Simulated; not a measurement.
**Cost against accuracy in the optics of KF (Carobbiite)**

Settings are changed, step by step, from a base run on KF (Carobbiite).

Calculated with an electronic-structure code; DFT, PBE, plane-wave PAW, default files, scalar-relativistic, independent-particle optical response without local fields.

Most raw output is cut from this account.

### 1. The structure

The structure is cubic, space group Fm-3m (No. 225). Conventional cell: a = 5.344 Å, b = 5.344 Å, c = 5.344 Å, α = 90.00°, β = 90.00°, γ = 90.00°. Nearest to K lie 6 F at 2.67 Å. Nearest to F lie 6 K at 2.67 Å. Farther neighbours and most contacts between anions are not listed.

As a file:

```cif
data_structure
_symmetry_space_group_name_H-M 'P 1'
_symmetry_Int_Tables_number 1
_cell_length_a 3.7786
_cell_length_b 3.7786
_cell_length_c 3.7786
_cell_angle_alpha 60.000
_cell_angle_beta 60.000
_cell_angle_gamma 60.000
_cell_volume 38.15
loop_
_atom_site_label
_atom_site_type_symbol
_atom_site_fract_x
_atom_site_fract_y
_atom_site_fract_z
_atom_site_occupancy
K1 K 0.00000 0.00000 0.00000 1
F2 F 0.50000 0.50000 0.50000 1
```

### 2. Spectrum

With the density converged, the vertical transitions are summed over the zone.

input.yaml

```yaml
crystal:
  lattice:
    - [0.0, 2.67185, 2.67185]
    - [2.67185, 0.0, 2.67185]
    - [2.67185, 2.67185, 0.0]
  atoms:
    - { symbol: K, position: [0.0, 0.0, 0.0] }
    - { symbol: F, position: [0.5, 0.5, 0.5] }
kpoints:
  mp_grid: { grid: [7, 7, 7] }
scf:
  occupations: { method: fixed }
hamiltonian:
  xc: pbe
  pseudopotentials: { kind: paw }
output:
  optics:
    e_range: [0, 22]
    de: 0.05
    sigma: 0.1
    nscf_kmesh: { grid: [12, 12, 12] }
    bands: { spectra_wanted_up_to: 22 }
```

Command:

```
$ dft run input.yaml --threads 4 --pin off --max-ram 8192MiB --backend cpu --events-out ev --progress --plain --runs-dir out
```

The job ended after 3.2 s (4 threads of Arm Neoverse V2, shared host; peak memory 0.62 GiB).

Numbers from this step:

* electronic dielectric constant ε∞, mean over x, y and z (by symmetry where fewer were run): 2.105
* absorption onset, first axis (α over 10⁴ cm⁻¹, or the direct gap if that lies higher): 6.181 eV
* main peak of Im epsilon, first axis: 21.28 eV
* least direct gap on the mesh: 6.181 eV
* bands summed: 27
* spectra valid up to: 31.58 eV
* program's estimate of the k-sum error in Im epsilon: 0.16 %
* electrons in the f-sum: 9.302

The Im ε, any direction has structure finer than the step of the table below, so its rows give means over 0.5 eV, whole bins alone (the curve runs from 0 to 22 eV). Peaks (eV: height): 10.40: 2.06, 11.80: 1.67, 13.55: 1.42, 15.05: 1.10, 18.80: 3.30, 21.30: 4.74.

Table of Im ε, any direction by photon energy; means over each step:

| photon energy (eV) | Im ε, any direction |
| --- | --- |
| 5.5 | 0 |
| 6.0 | 0.0183 |
| 6.5 | 0.267 |
| 7.0 | 0.412 |
| 7.5 | 0.494 |
| 8.0 | 0.564 |
| 8.5 | 0.873 |
| 9.0 | 1.14 |
| 9.5 | 1.38 |
| 10.0 | 1.61 |
| 10.5 | 1.67 |
| 11.0 | 0.501 |
| 11.5 | 1.22 |
| 12.0 | 1.25 |
| 12.5 | 0.793 |
| 13.0 | 1.01 |
| 13.5 | 1.20 |
| 14.0 | 0.737 |
| 14.5 | 0.238 |
| 15.0 | 0.734 |
| 15.5 | 0.572 |
| 16.0 | 0.756 |
| 16.5 | 0.437 |
| 17.0 | 0.410 |
| 17.5 | 0.469 |
| 18.0 | 1.13 |
| 18.5 | 2.49 |
| 19.0 | 2.63 |
| 19.5 | 2.14 |
| 20.0 | 0.976 |
| 20.5 | 0.910 |
| 21.0 | 2.81 |
| 21.5 | 3.03 |

### 3. Sum at the mesh points, 11×11×11

How good is the plain sum over mesh points?

input.yaml: that of step 2 with these lines changed.

```diff
@@ -20,3 +20,4 @@
     sigma: 0.1
-    nscf_kmesh: { grid: [12, 12, 12] }
+    nscf_kmesh: { grid: [11, 11, 11] }
+    kdotp_interpolation: "off"
     bands: { spectra_wanted_up_to: 22 }
```

It took 1.8 s on 4 threads; peak memory 0.31 GiB; 5.5 s of CPU time.

This step gave:

- spectra valid up to: 31.89 eV
- electrons in the f-sum: 9.303

The sum runs over mesh points 0.19 Å⁻¹ apart with no interpolation, so peaks are partly noise of the mesh and static values carry its error.

The Im ε has structure finer than the step of the table below, so its rows give means over 0.5 eV, whole bins alone (the curve runs from 0 to 22 eV). Peaks (eV: height): base run 10.40: 2.06, 11.80: 1.67, 13.55: 1.42, 15.05: 1.10, 18.80: 3.30, 21.30: 4.74; sum at the mesh points, 11×11×11 10.00: 2.12, 10.45: 2.47, 11.80: 1.78, 13.40: 1.61, 18.80: 3.64, 21.30: 5.15, 21.85: 2.46.

The runs together. The Im ε by photon energy; means over each step:

```csv
photon energy (eV),base run,"sum at the mesh points, 11×11×11"
5.5,0,0
6.0,0.0183,0.0164
6.5,0.267,0.246
7.0,0.412,0.468
7.5,0.494,0.454
8.0,0.564,0.514
8.5,0.873,0.908
9.0,1.14,1.15
9.5,1.38,1.38
10.0,1.61,1.64
10.5,1.67,1.65
11.0,0.501,0.517
11.5,1.22,1.19
12.0,1.25,1.26
12.5,0.793,0.784
13.0,1.01,0.959
13.5,1.20,1.30
14.0,0.737,0.738
14.5,0.238,0.194
15.0,0.734,0.764
15.5,0.572,0.545
16.0,0.756,0.779
16.5,0.437,0.364
17.0,0.410,0.557
17.5,0.469,0.378
18.0,1.13,1.06
18.5,2.49,2.52
19.0,2.63,2.69
19.5,2.14,2.07
20.0,0.976,1.06
20.5,0.910,0.845
21.0,2.81,2.81
21.5,3.03,3.03
```

ε∞ stays at 2.11 and the least direct gap stays at 6.18 eV, in 54 % of the base run's time.

### 4. Norm-conserving files

Against step 2, at the same geometry, the potentials and the cutoff change.

Another family of potentials for the same physics.

This step: DFT, PBE, plane waves, norm-conserving files, scalar-relativistic, independent-particle optical response without local fields.

input.yaml, the sections that differ from step 3:

```yaml
hamiltonian:
  xc: pbe
  pseudopotentials: { kind: nc }
output:
  optics:
    e_range: [0, 22]
    de: 0.05
    sigma: 0.1
    nscf_kmesh: { grid: [12, 12, 12] }
    bands: { spectra_wanted_up_to: 22 }
# crystal, kpoints, scf: as in step 3
```

The cutoff isn't typed and follows the default for these files.

Run time: 9.7 s. Hardware: 4 threads; peak memory 0.84 GiB.

Numbers from this step:

```
electronic dielectric constant ε∞, mean over x, y and z (by symmetry where fewer were run) : 2.113
absorption onset, first axis (α over 10⁴ cm⁻¹, or the direct gap if that lies higher)      : 6.173 eV
least direct gap on the mesh                                                               : 6.173 eV
bands summed                                                                               : 28
spectra valid up to                                                                        : 31.92 eV
program's estimate of the k-sum error in Im epsilon                                        : 0.17 %
electrons in the f-sum                                                                     : 9.536
```

The Im ε has structure finer than the step of the table below, so its rows give means over 0.5 eV, whole bins alone (the curve runs from 0 to 22 eV). Peaks (eV: height): base run 10.40: 2.06, 11.80: 1.67, 13.55: 1.42, 15.05: 1.10, 18.80: 3.30, 21.30: 4.74; norm-conserving files 10.40: 2.05, 11.80: 1.66, 13.55: 1.42, 15.00: 1.11, 18.80: 3.33, 21.30: 4.86.

The runs together. Table of Im ε by photon energy; means over each step:

```csv
photon energy (eV),base run,norm-conserving files
5.5,0,0
6.0,0.0183,0.0205
6.5,0.267,0.270
7.0,0.412,0.412
7.5,0.494,0.494
8.0,0.564,0.563
8.5,0.873,0.874
9.0,1.14,1.14
9.5,1.38,1.38
10.0,1.61,1.61
10.5,1.67,1.66
11.0,0.501,0.495
11.5,1.22,1.23
12.0,1.25,1.23
12.5,0.793,0.798
13.0,1.01,1.02
13.5,1.20,1.21
14.0,0.737,0.735
14.5,0.238,0.238
15.0,0.734,0.735
15.5,0.572,0.577
16.0,0.756,0.751
16.5,0.437,0.433
17.0,0.410,0.409
17.5,0.469,0.468
18.0,1.13,1.13
18.5,2.49,2.52
19.0,2.63,2.65
19.5,2.14,2.18
20.0,0.976,0.988
20.5,0.910,0.927
21.0,2.81,2.89
21.5,3.03,3.11
```

ε∞ stays at 2.11, the least direct gap hardly moves (6.181 to 6.173 eV) and the onset hardly moves (6.181 to 6.173 eV), at 3.0 times the base run's time.

### 5. All-electron LAPW

An all-electron basis checks the pseudopotential approximation; it sums at mesh points, without interpolation.

This step: DFT, PBE, all-electron LAPW, scalar-relativistic, independent-particle optical response without local fields.

input.yaml: that of step 4 with these lines changed.

```diff
@@ -14,3 +14,3 @@
   xc: pbe
-  pseudopotentials: { kind: nc }
+  pseudopotentials: { kind: all_electron, lapw: {} }
 output:
```

Wall time 4.4 s (4 threads); peak memory 0.32 GiB.

Numbers from this step:

* electronic dielectric constant ε∞, mean over x, y and z (by symmetry where fewer were run): 2.068
* least direct gap on the mesh: 6.177 eV
* bands summed: 35
* spectra valid up to: 36.12 eV
* electrons in the f-sum: 10.90

The sum runs over mesh points 0.17 Å⁻¹ apart with no interpolation, so peaks are partly noise of the mesh and static values carry its error.

The Im ε has structure finer than the step of the table below, so its rows give means over 1 eV, whole bins alone (the curve runs from 0 to 22 eV). Peaks (eV: height): base run 10.4: 2.06, 11.8: 1.67, 13.6: 1.42, 15.1: 1.10, 18.8: 3.30, 21.3: 4.74; all-electron LAPW 9.9: 2.04, 10.3: 2.66, 11.8: 1.80, 13.2: 1.42, 15.0: 1.08, 18.8: 3.65, 21.3: 4.47.

The runs together. The Im ε by photon energy; means over each step:

| photon energy (eV) | base run | all-electron LAPW |
| --- | --- | --- |
| 5 | 0 | 0 |
| 6 | 0.0623 | 0.0765 |
| 7 | 0.405 | 0.394 |
| 8 | 0.603 | 0.597 |
| 9 | 1.14 | 1.16 |
| 10 | 1.66 | 1.67 |
| 11 | 0.844 | 0.830 |
| 12 | 1.16 | 1.15 |
| 13 | 1.03 | 1.04 |
| 14 | 0.740 | 0.728 |
| 15 | 0.529 | 0.555 |
| 16 | 0.671 | 0.661 |
| 17 | 0.417 | 0.410 |
| 18 | 1.19 | 1.19 |
| 19 | 2.63 | 2.63 |
| 20 | 1.18 | 1.19 |
| 21 | 2.65 | 2.64 |

ε∞ goes from 2.11 to 2.07 and the least direct gap stays at 6.18 eV, at 1.3 times the base run's time. This run lacks the estimate for the higher bands; the summed bands alone gave 2.06 in the other. Part of this change is the error of a sum at mesh points without interpolation, not the method.

### 6. The ladder

Times are for 4 threads of Arm Neoverse V2, shared host. The series side by side:

```csv
no.,run,"electronic dielectric constant ε∞, mean over x, y and z (by symmetry where fewer were run)",least direct gap on the mesh (eV),time,memory (GiB)
1,spectrum,2.105,6.181,3.2 s,0.62
2,"sum at the mesh points, 11×11×11 (k not converged)",2.105,6.181,1.8 s,0.31
3,norm-conserving files,2.113,6.173,9.7 s,0.84
4,all-electron LAPW (k not converged),2.068,6.177,4.4 s,0.32
```

### 7. What came out

```
electronic dielectric constant ε∞, mean over x, y and z (by symmetry where fewer were run) (independent particles) : 2.11
absorption onset, first axis (α over 10⁴ cm⁻¹, or the direct gap if that lies higher)                              : 6.18 eV
main peak of Im epsilon, first axis                                                                                : 21.3 eV
```

ε∞ changes by under 1 % in “all-electron LAPW, against the summed bands alone”, “norm-conserving files” and “sum at the mesh points, 11×11×11”. Absorption passes 10⁴ cm⁻¹ from the direct gap on, 6.18 eV, in the ultraviolet, so the visible is passed. Across the runs of step 6 the electronic dielectric constant ε∞, mean over x, y and z (by symmetry where fewer were run) runs from 2.07 (all-electron LAPW (k not converged)) to 2.11 (norm-conserving files), while the wall time spans a factor of 5.5. Excitons and phonon-assisted transitions are missing, and so are local fields; PBE gaps are as a rule too small, which pulls the onset down and ε∞ up. In the base run ε includes the program's bounded estimate of what the bands above those summed add.

[Logs are printed without paths, hosts, clocks, repeated set-up lines and the standing remarks that a program may print on its own settings, such as how far it seeks lower states.]

[Hosts, paths, dates, database ids (printed as entryN), source tags and the programs' standing remarks are cut or masked in the printed files.]
